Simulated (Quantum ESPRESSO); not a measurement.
# Li2O (Fm-3m): phonons by level of theory, part 2 of 7

Wanted: the same phonon run on Li2O (Fm-3m) at several levels.

Quantum ESPRESSO 7.5; DFT LDA, scalar-relativistic, plane waves, PseudoDojo norm-conserving pseudopotentials.

So far. Step 2 (A probe with smearing): A gap of 4.8 eV opens on this mesh, so the crystal is taken as an insulator; the start stands at -6.4 GPa. Step 4 (Ground state): The cell stands at -0.032 GPa, close enough for phonons.

## (5) Zone-centre response

At q = 0 one unit cell holds all displacements; symmetry groups them into irreducible representations that are solved one by one. The response to a field gives ε∞ and the Born charges, which polar modes need.

The input, ph.in:

```
phonons
&inputph
   prefix = 'x'
   outdir = './tmp'
   fildyn = 'g.dyn'
   tr2_ph = 1.0d-18
   epsil = .true.
/
0.000000000000 0.000000000000 0.000000000000
```

Run with:

```sh
> OMP_NUM_THREADS=1 mpirun -n 4 ph.x -nk 4 -in ph.in > ph.out
```

Log:

```text
[banners, grids, parts of the stress and lines that vanish by symmetry left out]
[banner, memory and clock lines left out]
Program PHONON v.7.5

     ./tmp/x.save/

     IMPORTANT: XC functional enforced from input :
     Exchange-correlation= PW
                           (   1   4   0   0   0   0   0)
     Any further DFT definition will be discarded
     Please, verify this is what you really want

     G-vector sticks info

     Reading collected, re-writing distributed wavefunctions in ./tmp/

     Number and degeneracy of irreps per q-point
       N         xq(1)         xq(2)         xq(3)   N irreps
       1   0.000000000   0.000000000   0.000000000       3
        3   3   3

     Calculation of q =    0.0000000   0.0000000   0.0000000

     phonons

     bravais-lattice index     =            2
     lattice parameter (alat)  =       8.4869  a.u.
     unit-cell volume          =     152.8247 (a.u.)^3
     number of atoms/cell      =            3
     number of atomic types    =            2
     kinetic-energy cut-off    =      84.0000  Ry
     charge density cut-off    =     336.0000  Ry
     convergence threshold     =      1.0E-18
     beta                      =       0.7000
     number of iterations used =            4
     Exchange-correlation= PW
                           (   1   4   0   0   0   0   0)

     celldm(1)=    8.48694  celldm(2)=    0.00000  celldm(3)=    0.00000
     celldm(4)=    0.00000  celldm(5)=    0.00000  celldm(6)=    0.00000

     crystal axes: (cart. coord. in units of alat)
               a(1) = ( -0.5000  0.0000  0.5000 )
               a(2) = (  0.0000  0.5000  0.5000 )
               a(3) = ( -0.5000  0.5000  0.0000 )

     reciprocal axes: (cart. coord. in units 2 pi/alat)
               b(1) = ( -1.0000 -1.0000  1.0000 )
               b(2) = (  1.0000  1.0000  1.0000 )
               b(3) = ( -1.0000  1.0000 -1.0000 )

     Atoms inside the unit cell:

     Cartesian axes

     site n.  atom      mass           positions (alat units)
        1  Li      6.9400   tau(    1) = (   -0.75000    0.75000    0.75000  )
        2  Li      6.9400   tau(    2) = (   -0.25000    0.25000    0.25000  )
        3  O      15.9990   tau(    3) = (    0.00000    0.00000    0.00000  )

     Computing dynamical matrix for
                    q = (   0.0000000   0.0000000   0.0000000 )

     49 Sym.Ops. (with q -> -q+G )

     G cutoff =  613.0302  (  16049 G-vectors)     FFT grid: ( 36, 36, 36)
     number of k points=    72
                       cart. coord. in units 2pi/alat
        k(    1) = (   0.0000000   0.0000000   0.0000000), wk =   0.0011574
        k(    2) = (  -0.0833333   0.0833333  -0.0833333), wk =   0.0092593
        k(    3) = (  -0.1666667   0.1666667  -0.1666667), wk =   0.0092593
        [... further k-points left out ...]

     PseudoPot. # 1 for Li read from file:
     ./pseudo/Li.upf
     Pseudo is Norm-conserving, Zval =  3.0
     Using radial grid of 1944 points,  4 beta functions with:
                l(1) =   0
                l(2) =   0
                l(3) =   1
                l(4) =   1

     PseudoPot. # 2 for O  read from file:
     ./pseudo/O.upf
     Pseudo is Norm-conserving + core correction, Zval =  6.0
     Using radial grid of  926 points,  5 beta functions with:
                l(1) =   0
                l(2) =   0
                l(3) =   1
                l(4) =   1
                l(5) =   2

     Mode symmetry, O_h (m-3m)  point group:

     Electric field:
     Dielectric constant
     Born effective charges as d Force / d E

     Atomic displacements:
     There are    3 irreducible representations

     Representation     1      3 modes -  To be done

     Representation     2      3 modes -  To be done

     Representation     3      3 modes -  To be done

     Alpha used in Ewald sum =   2.8000

     Electric Fields Calculation

      iter #   1   av.it.:   5.8
      thresh= 1.000E-02 alpha_mix =  0.700 |ddv_scf|^2 =  1.474E-08

      iter #   2   av.it.:  10.5
      thresh= 1.214E-05 alpha_mix =  0.700 |ddv_scf|^2 =  1.418E-10

      iter #   3   av.it.:  11.0
      thresh= 1.191E-06 alpha_mix =  0.700 |ddv_scf|^2 =  9.431E-12

      iter #   4   av.it.:  10.9
      thresh= 3.071E-07 alpha_mix =  0.700 |ddv_scf|^2 =  1.663E-13

      iter #   5   av.it.:  10.5
      thresh= 4.077E-08 alpha_mix =  0.700 |ddv_scf|^2 =  1.003E-16

      iter #   6   av.it.:  10.7
      thresh= 1.001E-09 alpha_mix =  0.700 |ddv_scf|^2 =  2.875E-19

     End of electric fields calculation

          Dielectric constant in cartesian axis

          (       2.897461117       0.000000000       0.000000000 )
          (       0.000000000       2.897461117       0.000000000 )
          (       0.000000000      -0.000000000       2.897461117 )

          Effective charges (d Force / dE) in cartesian axis without acoustic sum rule applied (asr)

           atom    1  Li    Mean Z*:        0.88897
      Ex  (        0.88897        0.00000        0.00000 )
      Ey  (        0.00000        0.88897       -0.00000 )
      Ez  (        0.00000        0.00000        0.88897 )
           atom    2  Li    Mean Z*:        0.88897
      Ex  (        0.88897        0.00000        0.00000 )
      Ey  (        0.00000        0.88897        0.00000 )
      Ez  (       -0.00000       -0.00000        0.88897 )
           atom    3  O     Mean Z*:       -1.77787
      Ex  (       -1.77787       -0.00000        0.00000 )
      Ey  (       -0.00000       -1.77787       -0.00000 )
      Ez  (        0.00000       -0.00000       -1.77787 )

          Effective charges Sum: Mean:        0.00007
              0.00007       -0.00000        0.00000
             -0.00000        0.00007       -0.00000
              0.00000       -0.00000        0.00007

          Effective charges (d Force / dE) in cartesian axis with asr applied:
           atom    1  Li    Mean Z*:        0.88895
      E*x (        0.88895        0.00000       -0.00000 )
      E*y (        0.00000        0.88895        0.00000 )
      E*z (       -0.00000        0.00000        0.88895 )
           atom    2  Li    Mean Z*:        0.88895
      E*x (        0.88895        0.00000       -0.00000 )
      E*y (        0.00000        0.88895        0.00000 )
      E*z (       -0.00000        0.00000        0.88895 )
           atom    3  O     Mean Z*:       -1.77790
      E*x (       -1.77790       -0.00000        0.00000 )
      E*y (       -0.00000       -1.77790       -0.00000 )
      E*z (        0.00000       -0.00000       -1.77790 )

     Representation #   1 modes #   1   2   3

     Self-consistent Calculation

      iter #   1   av.it.:   5.6
      thresh= 1.000E-02 alpha_mix =  0.700 |ddv_scf|^2 =  2.093E-07

      iter #   2   av.it.:  10.7
      thresh= 4.575E-05 alpha_mix =  0.700 |ddv_scf|^2 =  4.819E-09

      iter #   3   av.it.:  10.8
      thresh= 6.942E-06 alpha_mix =  0.700 |ddv_scf|^2 =  1.093E-11

      iter #   4   av.it.:  10.9
      thresh= 3.307E-07 alpha_mix =  0.700 |ddv_scf|^2 =  2.921E-14

      iter #   5   av.it.:  10.6
      thresh= 1.709E-08 alpha_mix =  0.700 |ddv_scf|^2 =  3.187E-16

      iter #   6   av.it.:  10.7
      thresh= 1.785E-09 alpha_mix =  0.700 |ddv_scf|^2 =  5.165E-18

      iter #   7   av.it.:  11.4
      thresh= 2.273E-10 alpha_mix =  0.700 |ddv_scf|^2 =  3.135E-21

     End of self-consistent calculation

     Convergence has been achieved

     Representation #   2 modes #   4   5   6

     Self-consistent Calculation

      iter #   1   av.it.:   6.8
      thresh= 1.000E-02 alpha_mix =  0.700 |ddv_scf|^2 =  1.035E-06

[...]
End of self-consistent calculation

     Convergence has been achieved

     Representation #   3 modes #   7   8   9

     Self-consistent Calculation

      iter #   1   av.it.:   5.3
      thresh= 1.000E-02 alpha_mix =  0.700 |ddv_scf|^2 =  1.216E-07

      iter #   2   av.it.:  10.9
      thresh= 3.488E-05 alpha_mix =  0.700 |ddv_scf|^2 =  4.119E-09

      iter #   3   av.it.:  11.0
      thresh= 6.418E-06 alpha_mix =  0.700 |ddv_scf|^2 =  1.405E-11

      iter #   4   av.it.:  11.6
      thresh= 3.749E-07 alpha_mix =  0.700 |ddv_scf|^2 =  3.227E-13

      iter #   5   av.it.:  11.0
      thresh= 5.681E-08 alpha_mix =  0.700 |ddv_scf|^2 =  2.437E-15

      iter #   6   av.it.:  11.3
      thresh= 4.936E-09 alpha_mix =  0.700 |ddv_scf|^2 =  6.971E-18

      iter #   7   av.it.:  11.4
      thresh= 2.640E-10 alpha_mix =  0.700 |ddv_scf|^2 =  3.987E-19

     End of self-consistent calculation

     Convergence has been achieved

     Number of q in the star =    1
     List of q in the star:
          1   0.000000000   0.000000000   0.000000000

          Dielectric constant in cartesian axis

          (       2.897461117       0.000000000       0.000000000 )
          (       0.000000000       2.897461117       0.000000000 )
          (       0.000000000      -0.000000000       2.897461117 )

          Effective charges (d Force / dE) in cartesian axis without acoustic sum rule applied (asr)

           atom    1  Li    Mean Z*:        0.88897
      Ex  (        0.88897        0.00000        0.00000 )
      Ey  (        0.00000        0.88897       -0.00000 )
      Ez  (        0.00000        0.00000        0.88897 )
           atom    2  Li    Mean Z*:        0.88897
      Ex  (        0.88897        0.00000        0.00000 )
      Ey  (        0.00000        0.88897        0.00000 )
      Ez  (       -0.00000       -0.00000        0.88897 )
           atom    3  O     Mean Z*:       -1.77787
      Ex  (       -1.77787       -0.00000        0.00000 )
      Ey  (       -0.00000       -1.77787       -0.00000 )
      Ez  (        0.00000       -0.00000       -1.77787 )

          Effective charges Sum: Mean:        0.00007
              0.00007       -0.00000        0.00000
             -0.00000        0.00007       -0.00000
              0.00000       -0.00000        0.00007

          Effective charges (d Force / dE) in cartesian axis with asr applied:
           atom    1  Li    Mean Z*:        0.88895
      E*x (        0.88895        0.00000       -0.00000 )
      E*y (        0.00000        0.88895        0.00000 )
      E*z (       -0.00000        0.00000        0.88895 )
           atom    2  Li    Mean Z*:        0.88895
      E*x (        0.88895        0.00000       -0.00000 )
      E*y (        0.00000        0.88895        0.00000 )
      E*z (       -0.00000        0.00000        0.88895 )
           atom    3  O     Mean Z*:       -1.77790
      E*x (       -1.77790       -0.00000        0.00000 )
      E*y (       -0.00000       -1.77790       -0.00000 )
      E*z (        0.00000       -0.00000       -1.77790 )

     Diagonalizing the dynamical matrix

     q = (    0.000000000   0.000000000   0.000000000 )

 **************************************************************************
     freq (    1) =       0.075060 [THz] =       2.503717 [cm-1]
     freq (    2) =       0.075060 [THz] =       2.503717 [cm-1]
     freq (    3) =       0.075060 [THz] =       2.503717 [cm-1]
     freq (    4) =      14.421417 [THz] =     481.046686 [cm-1]
     freq (    5) =      14.421417 [THz] =     481.046686 [cm-1]
     freq (    6) =      14.421417 [THz] =     481.046686 [cm-1]
     freq (    7) =      16.872609 [THz] =     562.809652 [cm-1]
     freq (    8) =      16.872609 [THz] =     562.809652 [cm-1]
     freq (    9) =      16.872609 [THz] =     562.809652 [cm-1]
 **************************************************************************

     Mode symmetry, O_h (m-3m)  point group:

     freq (   1-   3) =          2.5  [cm-1]   --> T_1u G_15  G_4- I
     freq (   4-   6) =        481.0  [cm-1]   --> T_1u G_15  G_4- I
     freq (   7-   9) =        562.8  [cm-1]   --> T_2g G_25' G_5+ R
```

It took 94 s on 4 MPI ranks of Arm Neoverse V2, shared host.

Numbers from this step:

| Property | Result |
| --- | --- |
| miss of the charge sum rule | 7.00e-5 e |
| largest acoustic frequency at the zone centre before the sum rule | 2.5 cm⁻¹ |
| highest optical zone-centre mode (no LO-TO term) | 562.8 cm⁻¹ |
| lowest optical zone-centre mode | 481.1 cm⁻¹ |
| mean high-frequency dielectric constant | 2.897 |
| largest Born charge in size (third of the trace) | 1.778 e |

Born charge (rows field, columns displacement), before the sum rule (e), principal values of the symmetric part by kind of site:

| atom | atoms with these values | low | middle | high | mean |
| --- | --- | --- | --- | --- | --- |
| Li1 | 2 | 0.89 | 0.89 | 0.89 | 0.89 |
| O3 | 1 | -1.78 | -1.78 | -1.78 | -1.78 |

In full for Li1:

```
0.89 0.00 0.00
0.00 0.89 0.00
0.00 0.00 0.89
```

High-frequency dielectric tensor:

```
2.90 0.00 0.00
0.00 2.90 0.00
0.00 0.00 2.90
```

The acoustic modes at Γ come out as far as 2.5 cm⁻¹ from zero, where they should vanish, a small numerical error; the Born charges miss their sum rule by 7.0e-5 e, which is good.

## (6) Zone-centre analysis

A rigid shift of the crystal must cost nothing, but grids and finite bases break this; the acoustic sum rule is imposed before the matrix is diagonalised again. With Born charges the intensities follow, and the static dielectric tensor.

The input, dynmat.in:

```
&input
   fildyn = 'g.dyn'
   asr = 'simple'
   fileig = 'dynmat.eig'
   lperm = .true.
/
```

Run with:

```sh
> dynmat.x -in dynmat.in > dynmat.out
```

Log:

```text
[banner, memory and clock lines left out]
Program DYNMAT v.7.5

     Reading Dynamical Matrix from file g.dyn
     ...Force constants read
     ...epsilon and Z* read
     A direction for q was not specified:TO-LO splitting will be absent

     Polarizability (A^3 units)
     multiply by 0.612562 for Clausius-Mossotti correction
         3.419479    0.000000    0.000000
         0.000000    3.419479   -0.000000
         0.000000    0.000000    3.419479

     IR activities are in (D/A)^2/amu units

# mode   [cm-1]    [THz]      IR
    1     -0.00   -0.0000    0.0000
    2     -0.00   -0.0000    0.0000
    3      0.00    0.0000    0.0000
    4    481.04   14.4212    9.8122
    5    481.04   14.4212    9.8122
    6    481.04   14.4212    9.8122
    7    562.80   16.8723    0.0000
    8    562.80   16.8723    0.0000
    9    562.80   16.8723    0.0000

Electronic dielectric permittivity tensor (relative, adimensional)
         2.897461    0.000000    0.000000
         0.000000    2.897461   -0.000000
         0.000000    0.000000    2.897461

 ... with zone-center polar mode contributions
         6.891027   -0.000000   -0.000000
        -0.000000    6.891027   -0.000000
        -0.000000   -0.000000    6.891027

[end of the log left out, with the tail of the file of modes that dynmat.x writes under the same name]
```

It took 0.47 s on 1 thread.

Read from the output:

```
lowest optical zone-centre mode : 481.0 cm⁻¹
mean static dielectric constant : 6.891
```

Unit eigenvectors of the mass-weighted matrix after the sum rule; no LO-TO term. The modes at Γ (shares of kinetic energy by element, %):

| mode | frequency (cm⁻¹) | symmetry | Li % | O % |
| --- | --- | --- | --- | --- |
| 1 | 0.0 | acoustic | 46 | 54 |
| 2 | 0.0 | acoustic | 46 | 54 |
| 3 | 0.0 | acoustic | 46 | 54 |
| 4 | 481.0 | T1u | 54 | 46 |
| 5 | 481.0 | T1u | 54 | 46 |
| 6 | 481.0 | T1u | 54 | 46 |
| 7 | 562.8 | T2g | 100 | 0 |
| 8 | 562.8 | T2g | 100 | 0 |
| 9 | 562.8 | T2g | 100 | 0 |

Displacements in mode 5 (481.0 cm⁻¹), the largest set to 1:
```
Li1  0.00  0.00 -1.00
Li2  0.00  0.00 -1.00
O3   0.00  0.00  0.87
```

Displacements in mode 7 (562.8 cm⁻¹), the largest set to 1:
```
Li1 -0.58  0.44  1.00
Li2  0.58 -0.44 -1.00
O3   0.00  0.00  0.00
```

Degenerate modes summed, no LO-TO term. Infrared lines, with heights relative to the strongest:

| position (cm⁻¹) | lines merged | label | IR intensity, relative |
| --- | --- | --- | --- |
| 481 | 3 | T1u | 100 |
| 563 | 3 | T2g | 0.0 |

Static dielectric tensor (ions relaxed, fixed cell):

```
6.89 0.00 0.00
0.00 6.89 0.00
0.00 0.00 6.89
```

The rule moves no optical mode by more than 0.1 cm⁻¹.

## (7) Modes along a direction of q (1 0 0)

A longitudinal polar mode sets up a macroscopic field that stiffens it; the term hangs on the direction from which q goes to zero.

The input, dynmat.in:

```
&input
   fildyn = 'g.dyn'
   asr = 'simple'
   fileig = 'dynmat.eig'
   q(1) = 1.0
   q(2) = 0.0
   q(3) = 0.0
/
```

Run with:

```sh
> dynmat.x -in dynmat.in > dynmat.out
```

Log:

```text
[banner, memory and clock lines left out]
Program DYNMAT v.7.5

     Reading Dynamical Matrix from file g.dyn
     ...Force constants read
     ...epsilon and Z* read

     Polarizability (A^3 units)
     multiply by 0.612562 for Clausius-Mossotti correction
         3.419479    0.000000    0.000000
         0.000000    3.419479   -0.000000
         0.000000    0.000000    3.419479

     IR activities are in (D/A)^2/amu units

# mode   [cm-1]    [THz]      IR
    1     -0.00   -0.0000    0.0000
    2     -0.00   -0.0000    0.0000
    3      0.00    0.0000    0.0000
    4    481.04   14.4212    9.8122
    5    481.04   14.4212    9.8122
    6    562.80   16.8723    0.0000
    7    562.80   16.8723    0.0000
    8    562.80   16.8723    0.0000
    9    741.85   22.2400    9.8122

[end of the log left out, with the tail of the file of modes that dynmat.x writes under the same name]
```

It took 0.47 s on 1 thread.

Numbers from this step:

```yaml
highest_mode_moved_by_the_lo_to_term: 741.9 cm⁻¹
```

Zone-centre frequencies as printed; negative means imaginary. Modes:

| mode | frequency (cm⁻¹) |
| --- | --- |
| 1 | 0 |
| 2 | 0 |
| 3 | 0 |
| 4 | 481 |
| 5 | 481 |
| 6 | 562.8 |
| 7 | 562.8 |
| 8 | 562.8 |
| 9 | 741.9 |

The field moves one mode, from 481 to 742 cm⁻¹; the others stay.

(Continued in part 3 of 7.)

[Host names and launcher messages were left out of these logs when they were recorded.]

[Logs are printed without paths, hosts, clocks, repeated set-up lines and the standing remarks that a program may print on its own settings, such as how far it seeks lower states.]

[Hosts, paths, dates, database ids (printed as entryN), source tags and the programs' standing remarks are cut or masked in the printed files.]
